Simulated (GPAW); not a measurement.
# How AlP absorbs and reflects light, part 2 of 2

Wanted: where AlP starts to absorb, how strongly, and its refractive index. The cell comes from an older database entry, whose edges can differ from later determinations, mostly by under a per cent.

GPAW 26.7.0; DFT, PBE, plane-wave PAW (GPAW data sets), scalar-relativistic, RPA, optical limit.

So far. Step 2 (Ground state): There is a gap, 1.70 eV on this mesh (points off the mesh can give less), so no carriers' term is needed.

The database entry behind the starting cell differs from later determinations by our own check (0.1 to 0.3 % short, probably kX units), so it need not match the best structure at ambient conditions.

## (4) Dielectric function, RPA

Transitions between filled and empty bands, summed over the zone, give the optical response, so mesh, band count and broadening shape it.

The induced potential is part of this response.

This step: DFT, PBE, plane-wave PAW (GPAW data sets), scalar-relativistic, RPA, optical limit (GPAW 26.7.0).

Input file df.py:

```python
from gpaw.response.df import DielectricFunction

df = DielectricFunction('full.gpw', frequencies={'type': 'nonlinear', 'domega0': 0.03, 'omega2': 8},
                        ecut=50,
                        eta=0.15,
                        nbands=26,
                        txt='df.txt')
for direction in ['x']:
    df.get_dielectric_function(xc='RPA', direction=direction, filename=f'df_{direction}.csv')
```

Run with:

```sh
$ OMP_NUM_THREADS=1 python df.py
```

The program printed:

```text
Using integrator: PointIntegrator
NonLinearFrequencyDescriptor(from 0.000 to 45.181 eV, 452 points)
Nonperiodic BCs:  [False False False]
Using integrator: PointIntegrator
NonLinearFrequencyDescriptor(from 0.000 to 45.181 eV, 452 points)
Nonperiodic BCs:  [False False False]

Calculating chi0 body with:
    Ground state adapter containing:
    Number of spins: 1
    Number of kpoints: 4096
    Number of irreducible kpoints: 145
    Number of completely occupied states: 4
    Number of partially occupied states: 4

    Linear response parametrization:
    q_c: [0.0, 0.0, 0.0]
    Number of frequency points: 452
    Planewave cutoff: 50.0
    Number of bands: 26
    Number of planewaves: 27
    Broadening (eta): 0.15

Integrating chi0 body.

Symmetries of q_c:
    Direct symmetries (Uq -> q): 24
    Indirect symmetries (TUq -> q): 24
In total 48 allowed symmetries.

145 groups of equivalent kpoints. 96.4599609375% reduction.

Integral kind: spectral function

Calculating chi0 optical extensions with:
    Ground state adapter containing:
    Number of spins: 1
    Number of kpoints: 4096
    Number of irreducible kpoints: 145
    Number of completely occupied states: 4
    Number of partially occupied states: 4

    Linear response parametrization:
    Number of frequency points: 452
    Planewave cutoff: 50.0
    Number of bands: 26
    Number of planewaves: 27
    Broadening (eta): 0.15
Integrating chi0 head and wings.

Symmetries of q_c:
    Direct symmetries (Uq -> q): 24
    Indirect symmetries (TUq -> q): 24
In total 48 allowed symmetries.

145 groups of equivalent kpoints. 96.4599609375% reduction.

Integral kind: spectral function wings
```

Elapsed: 5.9 s, on 1 thread of Arm Neoverse V2, shared host; peak memory 0.22 GiB.

Numbers from this step:

```
electronic dielectric constant ε∞, mean over x, y and z (by symmetry where fewer were run) : 7.601
main peak of Im epsilon, first axis                                                        : 4.484 eV
centre of weight of the strongest loss peak in the window                                  : 16.72 eV
```

Some rows of df_x.csv (energy; Re and Im without local fields; Re and Im with them):

```text
0.000000, 8.637706, 0.000000, 7.601452, -0.000000
0.555532, 8.737828, 0.055123, 7.684696, 0.045821
1.143969, 9.083881, 0.125509, 7.972207, 0.104215
1.768324, 9.814075, 0.237175, 8.577962, 0.196571
2.431988, 11.295732, 0.472613, 9.804484, 0.390887
3.138794, 14.903433, 1.342815, 12.789093, 1.117826
3.893091, 21.678683, 12.822048, 17.978692, 10.617913
4.699832, 0.013375, 24.247758, 1.971482, 20.162187
5.564682, -3.658728, 15.012867, -1.438410, 11.913323
6.494155, -5.462176, 6.668814, -4.012523, 6.183041
7.495775, -4.032248, 4.216277, -2.799465, 4.114819
8.578281, -3.180816, 2.365344, -2.308816, 2.584209
9.751884, -2.319768, 1.452443, -1.807616, 1.782155
11.028587, -1.579395, 0.843854, -1.317381, 1.199598
12.422601, -0.881996, 0.503886, -0.750516, 0.665745
13.950874, -0.411753, 0.308636, -0.326260, 0.392627
15.633783, -0.139558, 0.243055, -0.023834, 0.316405
17.496047, 0.084812, 0.138238, 0.129990, 0.260749
19.567954, 0.284213, 0.083606, 0.294385, 0.169156
```

Values under the direct gap are tails of Lorentzian lines. The Im ε, E ∥ x by photon energy; read off at these points:

```
photon energy (eV)  Im ε, E ∥ x
               0.0            0
               0.5       0.0410
               1.0       0.0883
               1.5        0.151
               2.0        0.247
               2.5        0.423
               3.0        0.856
               3.5         3.15
               4.0         12.5
               4.5         22.4
               5.0         15.5
               5.5         11.6
               6.0         9.52
               6.5         6.16
               7.0         5.06
               7.5         4.11
               8.0         3.37
               8.5         2.67
               9.0         2.36
               9.5         2.03
              10.0         1.63
              10.5         1.37
              11.0         1.22
              11.5        0.952
              12.0        0.737
              12.5        0.650
              13.0        0.650
              13.5        0.444
              14.0        0.396
              14.5        0.397
              15.0        0.339
              15.5        0.327
              16.0        0.317
              16.5        0.329
              17.0        0.312
              17.5        0.261
              18.0        0.247
              18.5        0.240
              19.0        0.177
              19.5        0.170
```

Table of Re ε, E ∥ x by photon energy:

```
photon energy (eV)  Re ε, E ∥ x
               0.0         7.60
               0.5         7.67
               1.0         7.88
               1.5         8.27
               2.0         8.92
               2.5         9.99
               3.0         11.9
               3.5         16.2
               4.0         17.2
               4.5         7.57
               5.0        -3.58
               5.5       -0.855
               6.0        -2.77
               6.5        -3.99
               7.0        -3.53
               7.5        -2.80
               8.0        -2.33
               8.5        -2.37
               9.0        -1.84
               9.5        -1.82
              10.0        -1.61
              10.5        -1.47
              11.0        -1.32
              11.5        -1.18
              12.0       -0.895
              12.5       -0.707
              13.0       -0.694
              13.5       -0.512
              14.0       -0.307
              14.5       -0.261
              15.0       -0.123
              15.5      -0.0585
              16.0       0.0189
              16.5       0.0907
              17.0       0.0944
              17.5        0.130
              18.0        0.194
              18.5        0.201
              19.0        0.240
              19.5        0.291
```

The reflectivity at normal incidence, E ∥ x has structure finer than the step of the table below, so its rows give means over 0.5 eV, whole bins alone (the curve runs from 0 to 19.9 eV). Peaks (eV: height): 5.03: 54.6, 6.28: 54.4, 11.71: 53.3, 13.25: 50.5.

The reflectivity at normal incidence, E ∥ x by photon energy; means over each step:

```
photon energy (eV)  reflectivity at normal incidence, E ∥ x (%)
               0.5                                         22.0
               1.0                                         22.6
               1.5                                         23.5
               2.0                                         24.9
               2.5                                         27.0
               3.0                                         30.6
               3.5                                         36.8
               4.0                                         43.5
               4.5                                         50.7
               5.0                                         52.7
               5.5                                         47.2
               6.0                                         50.4
               6.5                                         52.3
               7.0                                         50.9
               7.5                                         49.2
               8.0                                         48.0
               8.5                                         49.5
               9.0                                         46.2
               9.5                                         47.6
              10.0                                         47.6
              10.5                                         48.6
              11.0                                         48.2
              11.5                                         51.1
              12.0                                         49.8
              12.5                                         45.7
              13.0                                         46.2
              13.5                                         48.8
              14.0                                         41.2
              14.5                                         38.0
              15.0                                         33.1
              15.5                                         27.7
              16.0                                         22.9
              16.5                                         18.7
              17.0                                         18.5
              17.5                                         16.8
              18.0                                         13.6
              18.5                                         13.0
              19.0                                         11.3
              19.5                                         8.89
```

Values under the direct gap are tails of Lorentzian lines. Table of Im ε, E ∥ x by photon energy; read off at these points:

```
photon energy (eV)  without local fields  with local fields
               0.0                     0                  0
               0.5                0.0493             0.0410
               1.0                 0.106             0.0883
               1.5                 0.182              0.151
               2.0                 0.298              0.247
               2.5                 0.512              0.423
               3.0                  1.03              0.856
               3.5                  3.72               3.15
               4.0                  15.3               12.5
               4.5                  28.3               22.4
               5.0                  17.3               15.5
               5.5                  15.0               11.6
               6.0                  11.1               9.52
               6.5                  6.65               6.16
               7.0                  5.29               5.06
               7.5                  4.21               4.11
               8.0                  3.50               3.37
               8.5                  2.47               2.67
               9.0                  2.19               2.36
               9.5                  1.73               2.03
              10.0                  1.34               1.63
              10.5                  1.02               1.37
              11.0                 0.861               1.22
              11.5                 0.650              0.952
              12.0                 0.547              0.737
              12.5                 0.504              0.650
              13.0                 0.425              0.650
              13.5                 0.311              0.444
              14.0                 0.316              0.396
              14.5                 0.298              0.397
              15.0                 0.272              0.339
              15.5                 0.243              0.327
              16.0                 0.222              0.317
              16.5                 0.207              0.329
              17.0                 0.160              0.312
              17.5                 0.138              0.261
              18.0                 0.133              0.247
              18.5                 0.111              0.240
              19.0                0.0814              0.177
              19.5                0.0847              0.170
```

The refractive index n and extinction k by photon energy:

```
photon energy (eV)      n        k
               0.0   2.76        0
               0.5   2.77  0.00740
               1.0   2.81   0.0157
               1.5   2.88   0.0263
               2.0   2.99   0.0414
               2.5   3.16   0.0669
               3.0   3.46    0.124
               3.5   4.04    0.389
               4.0   4.38     1.42
               4.5   3.95     2.84
               5.0   2.48     3.12
               5.5   2.32     2.50
               6.0   1.89     2.52
               6.5   1.29     2.38
               7.0   1.15     2.20
               7.5   1.04     1.97
               8.0  0.939     1.79
               8.5  0.774     1.72
               9.0  0.759     1.55
               9.5  0.675     1.51
              10.0  0.583     1.40
              10.5  0.519     1.32
              11.0  0.488     1.25
              11.5  0.410     1.16
              12.0  0.364     1.01
              12.5  0.356    0.913
              13.0  0.358    0.907
              13.5  0.288    0.771
              14.0  0.312    0.635
              14.5  0.328    0.607
              15.0  0.345    0.492
              15.5  0.370    0.442
              16.0  0.410    0.386
              16.5  0.465    0.354
              17.0  0.458    0.340
              17.5  0.459    0.284
              18.0  0.504    0.245
              18.5  0.507    0.237
              19.0  0.518    0.171
              19.5  0.560    0.152
```

At chosen wavelengths:

```
wavelength (nm)     n      k  R (%)     1/α
            800  2.88  0.027   23.5  2.3 µm
            633  2.98  0.040   24.7  1.3 µm
            532  3.09  0.056   26.2  750 nm
            405  3.51  0.136   31.0  236 nm
            365  3.89  0.282   35.1  103 nm
            308  4.38  1.472   43.7   17 nm
            248  2.48  3.121   54.6  6.3 nm
```

Below the direct gap, k and the depth come from the tails of the Lorentzian lines, not from transitions.

Rows near the edge hang on the gap, which this functional as a rule makes too small, and phonon-assisted absorption is left out.

## (5) Summary of results

```yaml
electronic_dielectric_constant_eps_infinity_mean_over_x_y_and_z_by_symmetry_where_fewer_were_run_rpa: 7.60
main_peak_of_im_epsilon_first_axis: 4.48 eV
centre_of_weight_of_the_strongest_loss_peak_in_the_window_first_axis: 16.7 eV
```

What this shows: At this level (PBE, RPA) AlP has ε∞ = 7.60 and n = 2.79 at 1550 nm, and Im ε peaks at 4.5 eV. On the mesh the gap is 1.57 eV and the least direct gap 3.34 eV, so on this mesh the band edges lie at different points. Local fields change the static value along x from 8.64 to 7.60 (-12 %). Distinct maxima of Im ε, read by a parabola through the highest points, lie at 4.48 eV (23) and 5.59 eV (12). Excitons and phonon-assisted transitions are missing; PBE gaps are as a rule too small, which pulls the onset down and ε∞ up. The sum runs over mesh points, so small or evenly spaced maxima can still be ripples of the mesh. Besides steps told in other documents, this task had 1 run with a known fault of program or setting; those not told in a step above aren't shown.

[Machine, clock and banner lines and Python warnings are left out of the logs.]

[Logs are printed without paths, hosts, clocks, repeated set-up lines and the standing remarks that a program may print on its own settings, such as how far it seeks lower states.]

[Hosts, paths, dates, database ids (printed as entryN), source tags and the programs' standing remarks are cut or masked in the printed files.]
